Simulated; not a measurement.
# Charge state +1 of Cl_S-Pd_Zn in ZnS (F-43m), part 2 of 2

How does the lattice of ZnS (F-43m) respond to Cl_S-Pd_Zn at charge +1, and which states lie at the filling edge? The model is a cell of 54 host atoms with 1 S and 1 Zn taken out and 1 Cl and 1 Pd put in.

Plane-wave PAW DFT, r2SCAN; relaxation and single points of a defect supercell at fixed charge in a uniform background.

So far: The starting structure; Relaxing the atoms, r2SCAN.

## (3) Single point

Level of this step: plane-wave PAW DFT, r2SCAN; single point of a charged defect supercell on the structure relaxed with r2SCAN; PAW set soft_1.

Defect states can disperse in a cell of this size, so the energy is taken again at a 2×2×2 shifted mesh, on the relaxed structure. This run also reports how far each state near the gap is spread.

The sampling is now a 2×2×2 shifted mesh.

qp1.point/input.yaml reads:

```yaml
crystal:
  checkpoint: "../qp1.relax.run"
  host: checkpoint
total_charge: 1
basis:
  ecutwfc: 500
  xc_grid: 2
hamiltonian:
  xc: r2scan
  pseudopotentials: { kind: paw, paw: { folder: soft_1 } }
kpoints:
  mp_grid: { grid: [2, 2, 2], shift: [0.5, 0.5, 0.5] }
scf:
  occupations: { method: fermi_dirac, width: 0.01 }
  max_iter: 100
output:
  forces: true
  eigenvalues: true
  charged_corrections:
    epsilon: 6.09
    static_epsilon: 9.21
    defect_position: [0.291667, 0.625, 0.625]
  eigenstates: { localisation: true }
  populations: true
  band_densities: [{ bands: [v1, v1] }, { bands: [c1, c1] }]
  write_density: true
  write_potential: true
  volumetric_format: npy
  elf: true
checkpoint:
  read: "../qp1.relax.run"
  write: "../qp1.point.run"
  compress: false
  write_wavefunctions: false
  write_every: 100000
```

Command:

```bash
$ dft run input.yaml --threads 4 --pin off --max-ram 15073MiB --backend cpu --events-out ev --progress --plain --runs-dir out
```

Numbers of over 12 decimals in the logs are rounded to 6 here.

The program printed:

```text
[...]
crystal.checkpoint: the structure is that of <dir>, a `relax` run, at its step 12: its result, under r2scan at a charge of 1 e; 54 atoms read, 0 with a starting moment; crystal.structure_sha256 for this input is
[...]
Crystal: 54 atoms, lattice volume = 1057.178 Å³
Basis set: ecut = 500 eV, 26813 PW (Γ), exchange–correlation on 180×180×180 points (8 copies of the dense FFT grid, shifted against one another)
Bands: 300, of which v1, the nominal top of the filled ones, is band 246 counted from 1 (245 counted from 0)
Symmetry: 1 space group operations
[...]
k-points: 4 of 8 (time reversal used)
[...]
SCF iter   9: F=-118145.303322 eV  HF=-118145.303322 eV  |F-HF|=1.44e-8  |Δ(HF+E_count)|=   5.71e-8  Δρ=1.61e-6  dr2=2.45e-8  dr2_τ=2.22e-10  ethr=2.03e-11  ⟨swp⟩=18.2  Hψ=11392  notcnv=0
SCF 1 converged in 9 iterations: F = -118145.303322 eV  dr2 = 2.45e-8
[...]
SCF converged after 9 iterations
Free energy (F): -118145.303322 eV
[...]
Internal energy: -118145.303322 eV  (E = F + TS)
E sigma→0 (E₀):  -118145.303322 eV
Entropy (-TS):   -0.000000 eV (-0.000 meV/atom)
Fermi energy:    6.096627 eV
[...]
--- Forces (eV/Å), atoms counted from 1 ---
  atom   1  Zn     0.02250429     0.02357134     0.02443428
  atom   2  S      0.01641631    -0.03716363    -0.02109387
  [... 7 atoms left out ...]
  atom  10  Cl     0.01091588     0.00990022     0.00863122
  [... 1 atom left out ...]
  atom  12  S     -0.02239136    -0.02084908     0.04877821
  atom  13  Zn     0.04257607     0.02008078     0.00880448
  [... 2 atoms left out ...]
  atom  16  S      0.09347340    -0.00807021    -0.13129897
  atom  17  Zn     0.02052291     0.02949376     0.03191535
  [... 7 atoms left out ...]
  atom  25  Zn     0.02182979     0.04070493     0.00796629
  [... 2 atoms left out ...]
  atom  28  S     -0.01028211     0.09777204    -0.13012580
  atom  29  Zn     0.03141076     0.02157309     0.03119608
  [... 3 atoms left out ...]
  atom  33  Zn     0.02296251     0.02087718     0.02272994
  [... 1 atom left out ...]
  atom  35  Pd    -0.10045262    -0.10253666     0.17612941
  [... 19 atoms left out ...]
  max |Σ_I F_I| component: 1.30e-4 eV/Å
--- Charged-cell corrections in eV (Makov–Payne, q = +1.000 e, ε = 6.090 of the electrons, 9.210 with the ions) ---
[...]
E_corr1          = +0.335193  (monopole, q²α_M/2εL)
  F Makov-Payne    = n/a  (the rows are of the electrons' constant alone; dft place-levels tells what screens the charge)
[...]
--- Band table (eV) ---
[...]
[... further k-points left out ...]
--- Löwdin populations: 54 sites ---
  site symbol       q [e]
     0     Zn     10.6703
     1      S      7.1091
  [... 7 atoms left out ...]
     9     Cl      7.6528
  [... 1 atom left out ...]
    11      S      6.9286
    12     Zn     10.6756
  [... 2 atoms left out ...]
    15      S      7.0083
    16     Zn     10.6658
  [... 7 atoms left out ...]
    24     Zn     10.6756
  [... 2 atoms left out ...]
    27      S      7.0082
    28     Zn     10.6657
  [... 3 atoms left out ...]
    32     Zn     10.6683
  [... 1 atom left out ...]
    34     Pd     17.1048
  [... 19 atoms left out ...]
  spilling = 0.010308 (of n_electrons = 492.000000)
--- Band densities, each state counted as filled ---
  window                                       electrons  max residual (eV)  cut levels
  bands: [v1, v1]                               2.000000             2.4e-9           0
  bands: [c1, c1]                               2.000000             1.8e-4           0
```

Wall time 2.9 min (4 threads of Arm Neoverse V2, shared host); peak memory 7.3 GiB; 11 min of CPU time.

Under r2SCAN at a 2×2×2 shifted mesh the largest force component on this structure is 0.18 eV/Å, so it isn't at rest in these settings.

From eigenstates.tsv, first k-point; energies on the run's zero. The participation number counts the atoms that a state is spread over, of 54; bands count from 0.

```csv
spin,band,energy (eV),occupation,participation,largest share on,share
both,240,5.109,2.00,40.0,S54,0.04
both,241,5.281,2.00,8.9,Pd35,0.28
both,242,5.306,2.00,5.0,Pd35,0.43
both,243,5.438,2.00,28.8,S50,0.06
both,244,5.534,2.00,33.6,S34,0.06
both,245,5.961,2.00,10.3,Pd35,0.23
both,246,6.559,0.00,4.7,Pd35,0.40
both,247,8.843,0.00,51.3,Zn33,0.03
both,248,9.519,0.00,39.6,Zn17,0.06
both,249,9.707,0.00,42.6,Zn23,0.04
both,250,9.852,0.00,46.0,Zn7,0.04
```

Under r2SCAN at the first k-point of a 2×2×2 shifted mesh, the highest filled state is spread over 10 of 54 atoms, and the lowest empty one, 0.60 eV above it, is spread over 5 of 54 atoms.

Valence electrons by atom (Löwdin), nearest atoms first, with the excess over far atoms of the same element, which can also hold differences between inequivalent host sites (the log counts sites from 0):

```csv
atom,distance from the centre (Å),electrons,excess
Cl10,1.32,7.653,-
Pd35,1.79,17.105,-
S12,2.79,6.929,-0.192
Zn17,3.09,10.666,-0.006
Zn29,3.09,10.666,-0.006
S16,3.10,7.008,-0.112
S28,3.11,7.008,-0.112
Zn33,3.13,10.668,-0.003
```

Smooth density of the highest filled band in the ac plane at fractional y = 0.625, through the centre, with atoms of S and Cl and Zn within 0.45 Å of it.

Ten steps, logarithmic in the rise over the least value, from '0' (0.00 Å⁻³) to '9' (0.16 Å⁻³), each cell a mean:
```
12235554100110012210000001110000
00134676300000012321100001121110
00013566401000001233210000112221
10001234211000000122210000001122
00000001100111000001110000000011
00000000002564310000000000000000
00000000013898632100021000000000
10000000013799644320044100000000
00000011001466435653101001221000
00000122210122225776300001233211
10000122220001125787510000123222
10000011111000013567530000011222
10000000000000001244431000000011
00000000000000000112211000000000
00000000000000000000131000000000
11000000000000000000044101100000
00000110000000000000001001111000
00000111000000001111000000122100
00000011111000001232100000012221
10000001121000000123210000012332
00000000011000000011110000001121
00000000000000000000000000000000
11111100000000000000010000000000
33123321001210001000022000000000
```
Columns run along a (11.4 Å), rows up along c (11.4 Å). Atoms in or near the plane, at fractional coordinates: S at (0.25, 0.24), Cl at (0.25, 0.57), S at (0.26, 0.90), Zn at (0.01, 0.99), Zn at (0.00, 0.33), Zn at (0.98, 0.67), S at (0.58, 0.25), S at (0.59, 0.92), Zn at (0.34, 0.99), Zn at (0.34, 0.31), S at (0.92, 0.24), S at (0.92, 0.58), S at (0.92, 0.92), Zn at (0.67, 0.00) and more.

Smooth density of the lowest empty band in the ac plane at fractional y = 0.625, through the centre, with atoms of S and Cl and Zn within 0.45 Å of it.

Ten steps, logarithmic in the rise over the least value, from '_' (0.00 Å⁻³) to '@' (0.16 Å⁻³), each cell a mean:
```
__....--++******==..____________________________________________
____....::==++==::....__________________________________________
__________::==**####**==..______________________________________
__________--**%%@@@@%%**--..____________________________________
__________..==**##%%##++--..____________________________________
____________..::------==::______________________________________
__________________..++##====--__....____________________________
____________________--==**@@@@++..--::..__::::..________________
______________..____....==@@@@**::++==::____..______......______
______________::::____..::::--::==**++::..::..______..::..__....
..____________..::::____::----==++++==::++++==::..____::::......
..____________..::::..__..::::------::--****++==::______........
__________________..________....::..__::++**++==--..____________
______________________________________..--======--..____________
______________________________________..::--::::::....__________
__________........______________________..--==::....::::..______
__________..........________________________::::..::--==--..____
______________....________________________________..--====::____
..________..::::::..________________________________::----------
--..________..::--::..________________________________..::======
::....________....::..__________________________________..::----
::::::::::....______________________________________________....
::..::--------::..____..______________________________________..
::::::==++++++==--......________________________________________
```
Columns run along a (11.4 Å), rows up along c (11.4 Å). Atoms in or near the plane, at fractional coordinates: S at (0.25, 0.24), Cl at (0.25, 0.57), S at (0.26, 0.90), Zn at (0.01, 0.99), Zn at (0.00, 0.33), Zn at (0.98, 0.67), S at (0.58, 0.25), S at (0.59, 0.92), Zn at (0.34, 0.99), Zn at (0.34, 0.31), S at (0.92, 0.24), S at (0.92, 0.58), S at (0.92, 0.92), Zn at (0.67, 0.00) and more.

Valence density in the ac plane at fractional y = 0.625, through the centre, with atoms of S and Cl and Zn within 0.45 Å of it. It is the smooth field of the valence electrons, not physical close to the nuclei.

Values in units of 1e0 e/Å³, 13 rows by 16 columns, each cell a mean:
```
1.6 0.7 0.5 0.9 0.7 1.2 1.1 0.5 0.9 0.9 0.8 1.4 0.5 0.8 0.9 0.7
0.3 0.1 0.3 0.9 0.9 0.6 0.2 0.2 0.7 1.0 0.7 0.2 0.1 0.5 1.0 1.0
0.3 0.1 0.0 0.2 0.7 0.6 0.2 0.1 0.1 0.5 0.5 0.2 0.0 0.1 0.4 0.6
1.6 0.1 0.1 0.1 0.1 0.7 1.2 0.3 0.1 0.3 3.0 1.9 0.2 0.1 0.3 1.9
2.2 0.4 0.5 0.6 0.3 0.4 1.4 0.8 0.6 0.6 2.0 3.5 0.5 0.6 0.7 1.1
0.3 0.2 0.6 1.6 1.2 0.2 0.1 0.3 0.7 1.0 0.6 0.3 0.2 0.7 1.0 0.9
0.3 0.1 0.1 0.6 1.0 0.4 0.1 0.0 0.2 0.5 0.5 0.2 0.1 0.2 0.6 0.8
0.7 0.1 0.1 0.1 0.3 0.4 0.1 0.1 0.1 0.3 1.4 0.5 0.1 0.1 0.2 0.7
4.6 0.7 0.3 0.4 0.5 3.5 1.5 0.3 0.5 0.5 4.0 4.3 0.4 0.4 0.4 1.3
0.6 0.4 0.7 1.0 0.9 0.8 0.8 0.5 1.0 1.0 0.6 0.5 0.4 0.8 1.0 0.8
0.3 0.1 0.2 0.7 1.0 0.5 0.1 0.1 0.5 0.9 0.7 0.1 0.1 0.3 0.9 0.9
0.3 0.1 0.0 0.1 0.4 0.4 0.1 0.0 0.1 0.3 0.6 0.2 0.0 0.1 0.2 0.5
3.4 0.5 0.1 0.2 0.5 3.6 1.2 0.2 0.2 0.4 3.5 3.2 0.3 0.2 0.2 1.0
```
Columns run along a (11.4 Å), rows up along c (11.4 Å). Atoms in or near the plane, at fractional coordinates: S at (0.25, 0.24), Cl at (0.25, 0.57), S at (0.26, 0.90), Zn at (0.01, 0.99), Zn at (0.00, 0.33), Zn at (0.98, 0.67), S at (0.58, 0.25), S at (0.59, 0.92), Zn at (0.34, 0.99), Zn at (0.34, 0.31), S at (0.92, 0.24), S at (0.92, 0.58), S at (0.92, 0.92), Zn at (0.67, 0.00) and more.

From the caveats of place-levels on the r2SCAN run of this state at a 2×2×2 shifted mesh, each cut to its opening words:

- charge +1: its displacements don't fall off away from the defect: farther atoms stand 0.066 Å off the host's places

## (4) Outcome

* charge: +1
* total moment: none, the run has no spin polarisation
* energy over the lowest state of this charge, uncorrected: 0.09 eV
* energy gained in the first finished relaxation of this state as set up: 1.27 eV, from the randomly displaced start
* largest displacement from the ideal sites: 0.69 Å
* atoms nearest to the centre: Cl 1.32, Pd 1.79, S 2.79, Zn 3.09, Zn 3.09, S 3.10, S 3.11, Zn 3.13 Å
* correction by place-levels, image charge and alignment (r2SCAN): 0.30 eV
* highest filled state at the first k-point: spread over 10 of 54 atoms
* lowest empty state at the first k-point: 0.60 eV above it, spread over 5 of 54 atoms

At charge +1 the cell relaxes by 1.27 eV from its start (a figure that depends in part on that start) in its first finished relaxation; after the last one (r2SCAN) atoms stand up to 0.69 Å from the ideal sites; at the first k-point the highest filled state is spread over 10 of 54 atoms and the lowest empty one lies 0.60 eV above it. place-levels (r2SCAN) holds charge +1 at 2 μB (lowest) and 0 μB (0.08 eV over the lowest), and puts (+2/+1) at 0.00 eV (with band filling) and (+1/0) at 0.63 eV above the valence top, with a gap of 2.70 eV. Another run of this charge, with another spin or start, lies 0.09 eV lower under r2SCAN at a 2×2×2 shifted mesh, a margin that sampling or further relaxation can turn. The energy fell by 1.273 eV from the randomly displaced start; against the sites as typed, Pd35 ends farthest off, by 0.69 Å, once the mean shift is taken out. Keep in mind: r2SCAN makes the gap too small and tends to spread out bound carriers; spin–orbit coupling, which can matter with heavy atoms, is left out; force components of up to 0.18 eV/Å remain in a run at the final settings.

[Logs are printed without paths, hosts, clocks, repeated set-up lines and the standing remarks that a program may print on its own settings, such as how far it seeks lower states.]

[Hosts, paths, dates, database ids (printed as entryN), source tags and the programs' standing remarks are cut or masked in the printed files.]

[A defect's name tells the site on which it was built; relaxed atoms can leave that site.]

[For some hosts the program warned that the k-mesh of the response run may be too coarse for force constants and the static dielectric constant; such warnings are not shown here.]
